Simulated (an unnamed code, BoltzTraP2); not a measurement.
# Band extrema and thermoelectric coefficients of LaN, part 4 of 4

Wanted: the gap, valleys, effective masses and constant-relaxation-time transport of LaN.

unnamed code; DFT LDA, scalar-relativistic, plane waves, PAW.

So far, hole density-of-states mass at 300 K (m_e): step 10 (Boltzmann transport at constant relaxation time) 1.97.

**11. BoltzTraP2**

A public code on the same bands checks the own sums.

This step: DFT LDA, scalar-relativistic, plane waves, PAW; rigid bands, constant relaxation time (BoltzTraP2 26.3.1).

Launch:

```sh
$ btp2 -vv -n 2 interpolate -m 3 -e -0.1 -E 0.1 boltztrap.boltztrap
$ btp2 -vv -n 2 integrate interpolation.bt2 200:900:200
```

Numbers of over 12 decimals in the logs are rounded to 6 here.

Log:

```text
[... loader messages cut ...]
INFO    │ successfully loaded a VASP calculation
INFO    │ Fermi energy: 0.503734
INFO    │ Number of independent second-order linear response tensors: 2
INFO    │ Nvalence (before BANDANA) = 32.0
INFO    │ BANDANA output
INFO    │ 10 0.348371 0.423425 True
INFO    │ 11 0.356629 0.436249 True
INFO    │ 12 0.379759 0.436731 True
INFO    │ 13 0.389000 0.443283 True
INFO    │ 14 0.414879 0.472011 True
INFO    │ 15 0.423441 0.481747 True
INFO    │ 16 0.525717 0.601097 True
INFO    │ 17 0.551666 0.604368 True
INFO    │ 18 0.565102 0.611452 True
INFO    │ 19 0.580475 0.617467 True
INFO    │ 20 0.588871 0.620122 True
INFO    │ 21 0.589515 0.622663 True
INFO    │ Nvalence (after BANDANA chops off low and high lying bands) = 12.0
INFO    │ there are 324 irreducible k points in the input
INFO    │ 972 irreducible k points have been requested
INFO    │ 16 unique rotations
INFO    │ 15552 total k points in the sphere
INFO    │ 1196 irreducible k points have been generated
INFO    │ the interpolation took 0.227 s
INFO    │ about to save the results to <dir>
INFO    │ saving the results took 0.0621 s
INFO    │ successfully loaded a BT2 calculation
INFO    │ Fermi energy: 0.503734
INFO    │ sucessfully loaded interpolation.bt2
INFO    │ rebuilding the bands took 0.326 s
INFO    │ computing the DOS took 0.236 s
INFO    │ smoothing the DOS took 0.000806 s
INFO    │ Temperatures: [200. 400. 600. 800.]
INFO    │ Fermi level from DFT: 0.503734
INFO    │ Refined Fermi level: 0.503726
INFO    │ Intrinsic chemical potential for each T: [0.50372637 0.50372637 0.50372637 0.50372637]
INFO    │ Chemical potentials: [0.37105205 0.37136869 0.37168534 0.37200198 0.37231863 0.37263527
INFO    │  ...
INFO    │ computing the FD moments took 0.277 s
INFO    │ trace output file: interpolation.trace
INFO    │ conductivity/seebeck output file: interpolation.condtens
INFO    │ Hall coefficient output file: interpolation.halltens
INFO    │ JSON output file: interpolation.btj
```

Elapsed: 4.5 s, on 2 threads of Arm Neoverse V2, shared host; peak memory 0.48 GiB.

Resolved: 1.6 or more steps of the interpolation mesh to the thermal or Fermi wavevector, and some 400 points in the thermal shell; interpolated between the rows of .condtens and .halltens to the stated doping; y agrees with x. Transport, by row, the first 40 of 48 rows:

```
T (K)  doping (cm^-3, + holes)  mu - E_VBM (eV)  S x (uV/K)  S z (uV/K)  sigma/tau x (1/(Ω m s))  sigma/tau z (1/(Ω m s))  kappa_e/tau x (W/(m K s))  kappa_e/tau z (W/(m K s))  R_H xyz, B along z (cm³/C)  resolved by the mesh
  200                 -1.00e21            1.643        -6.7        -9.4                  4.61e19                  1.58e19                    1.97e14                    6.74e13                    -0.00604                    no
  200                 -3.00e20            1.408       -19.8       -37.6                  1.68e19                  4.84e18                    7.47e13                    2.07e13                       -0.02                    no
  200                 -1.00e20            1.296       -50.2       -66.8                  6.41e18                  1.57e18                    2.43e13                    7.14e12                     -0.0579                    no
  200                 -3.00e19            1.234      -123.4      -130.3                  1.80e18                  4.74e17                    8.60e12                    1.95e12                      -0.215                    no
  200                 -1.00e19            1.201      -197.7      -211.8                  6.56e17                  1.55e17                    2.42e12                    6.12e11                        -0.6                    no
  200                 -1.00e18            1.154      -403.9        -398                  6.14e16                  1.51e16                    1.94e11                    6.21e10                       -6.43                    no
  200                  1.00e18           0.0605       563.9         559                  3.84e16                  2.27e16                    1.56e11                    8.40e10                        5.91                    no
  200                  1.00e19           0.0196       366.9       362.3                  3.86e17                  2.28e17                    1.59e12                    8.41e11                       0.586                    no
  200                  3.00e19          -0.0017       276.3       270.6                  1.16e18                  6.89e17                    4.84e12                    2.53e12                       0.193                    no
  200                  1.00e20          -0.0305       186.8       173.9                  3.98e18                  2.34e18                    1.59e13                    8.69e12                      0.0562                    no
  200                  3.00e20          -0.0709          99        93.9                  1.34e19                  7.07e18                    4.98e13                    2.80e13                      0.0175                    no
  200                  1.00e21          -0.1602        56.3        41.1                  4.76e19                  2.14e19                    1.94e14                    9.90e13                     0.00521                    no
  400                 -1.00e21            1.639       -30.5       -42.8                  4.36e19                  1.52e19                    4.26e14                    1.64e14                    -0.00636                   yes
  400                 -3.00e20            1.404       -58.5       -68.1                  1.60e19                  4.66e18                    1.43e14                    4.25e13                     -0.0209                    no
  400                 -1.00e20            1.288      -113.4      -122.1                  5.83e18                  1.57e18                    4.80e13                    1.34e13                     -0.0623                    no
  400                 -3.00e19            1.214      -199.7      -206.4                  1.82e18                  4.72e17                    1.37e13                    3.73e12                      -0.207                    no
  400                 -1.00e19            1.166      -287.4      -295.1                  6.12e17                  1.57e17                    4.48e12                    1.20e12                       -0.62                    no
  400                 -1.00e18            1.082      -483.4      -490.5                  6.14e16                  1.56e16                    4.38e11                    1.19e11                       -6.22                    no
  400                  1.00e18            0.164       650.7       637.9                  4.16e16                  2.28e16                    3.05e11                    1.51e11                        5.52                   yes
  400                  1.00e19           0.0839       452.7       439.8                  4.16e17                  2.28e17                    3.07e12                    1.52e12                       0.551                   yes
  400                  3.00e19           0.0443       358.8       345.8                  1.25e18                  6.83e17                    9.27e12                    4.58e12                       0.183                   yes
  400                  1.00e20          -0.0031       257.3       244.2                  4.23e18                  2.27e18                    3.17e13                    1.56e13                      0.0545                   yes
  400                  3.00e20          -0.0574       168.9       156.2                  1.29e19                  6.70e18                    1.03e14                    4.93e13                      0.0179                    no
  400                  1.00e21          -0.1528        91.1        79.2                  4.46e19                  2.05e19                    3.68e14                    1.73e14                     0.00511                    no
  600                 -1.00e21             1.63       -49.7       -77.5                  4.30e19                  1.56e19                    6.40e14                    2.94e14                     -0.0064                   yes
  600                 -3.00e20            1.396       -88.8      -100.5                  1.56e19                  4.63e18                    2.02e14                    6.52e13                     -0.0211                    no
  600                 -1.00e20            1.272      -155.4      -166.1                  5.63e18                  1.56e18                    6.60e13                    1.98e13                     -0.0628                    no
  600                 -3.00e19            1.183      -247.4      -257.6                  1.75e18                  4.69e17                    1.92e13                    5.64e12                      -0.208                   yes
  600                 -1.00e19            1.118      -338.4      -348.6                  5.88e17                  1.56e17                    6.33e12                    1.84e12                      -0.624                   yes
  600                 -1.00e18           0.9952      -535.2      -545.2                  5.90e16                  1.56e16                    6.28e11                    1.82e11                       -6.24                   yes
  600                  1.00e18           0.2813       699.8       684.3                  4.24e16                  2.18e16                    4.59e11                    2.12e11                        5.34                   yes
  600                  1.00e19           0.1616       501.6       486.1                  4.25e17                  2.17e17                    4.63e12                    2.13e12                       0.533                   yes
  600                  3.00e19           0.1034       407.4       391.8                  1.28e18                  6.51e17                    1.40e13                    6.41e12                       0.178                   yes
  600                  1.00e20           0.0364         305       289.6                  4.27e18                  2.16e18                    4.72e13                    2.16e13                       0.053                   yes
  600                  3.00e20          -0.0338       214.6       199.4                  1.29e19                  6.34e18                    1.47e14                    6.64e13                      0.0175                   yes
  600                  1.00e21            -0.14       125.9         113                  4.29e19                  1.95e19                    5.22e14                    2.27e14                     0.00501                    no
  800                 -1.00e21            1.616       -67.9      -114.8                  4.21e19                  1.64e19                    8.13e14                    4.49e14                    -0.00646                   yes
  800                 -3.00e20            1.383      -115.4        -136                  1.52e19                  4.65e18                    2.56e14                    9.95e13                     -0.0212                   yes
  800                 -1.00e20            1.249      -188.6      -205.2                  5.43e18                  1.56e18                    8.36e13                    2.92e13                     -0.0632                   yes
  800                 -3.00e19            1.143      -283.9      -299.3                  1.68e18                  4.68e17                    2.46e13                    8.31e12                       -0.21                   yes
```

Where its mesh resolves the carriers it lies within 1 µV/K of the own sums, in the mean over directions.

**12. Summary of results**

```json
{
  "gap": "1.189 eV, indirect",
  "valence-band maximum": "Γ–M at 0.39",
  "conduction-band minimum": "Γ",
  "electron masses (mₑ)": "0.417, 0.417, 1.74",
  "hole masses (mₑ)": "0.481, 0.995, 1.11",
  "hole valleys": "4",
  "Seebeck coefficient at 300 K, n-type 1e19 cm⁻³ (x, y, z)": "-252, -252, -256 µV/K",
  "Seebeck coefficient at 300 K, p-type 1e19 cm⁻³ (x, y, z)": "417, 417, 408 µV/K"
}
```

What this shows: LaN has an indirect gap of 1.19 eV at this level, from Γ–M at 0.39 to Γ, with conductivity masses of 0.56 mₑ (from the curvature) for electrons and 0.75 mₑ for holes. The conduction valley is strongly anisotropic: its heaviest mass is 4.2 times its lightest. At 1e20 cm⁻³ and 300 K the power factor over τ is larger for holes, by a factor of 4.8; equal relaxation times are assumed, which favours heavy bands. At low doping and high temperature, carriers excited across this gap cut the Seebeck coefficient and raise the Lorenz number. BoltzTraP2 and the finer own interpolation differ by 0 µV/K in the median over 9 shared points, 1 at most. Between 1e17 and 1e18 cm⁻³ the Seebeck coefficient of holes falls by 198 µV/K, the (k/e) ln 10 = 198 µV/K a decade of a non-degenerate gas. Semilocal functionals usually give gaps that are too small, and light masses that are too light along with them. Spin–orbit coupling is left out, which can shift and split bands of the heavier elements. An elastic constant combination is negative: this structure is mechanically unstable.

[Launcher and loader lines and one remark on files are left out of these logs.]

[Logs are printed without paths, hosts, clocks, repeated set-up lines and the standing remarks that a program may print on its own settings, such as how far it seeks lower states.]

[Hosts, paths, dates, database ids (printed as entryN), source tags and the programs' standing remarks are cut or masked in the printed files.]
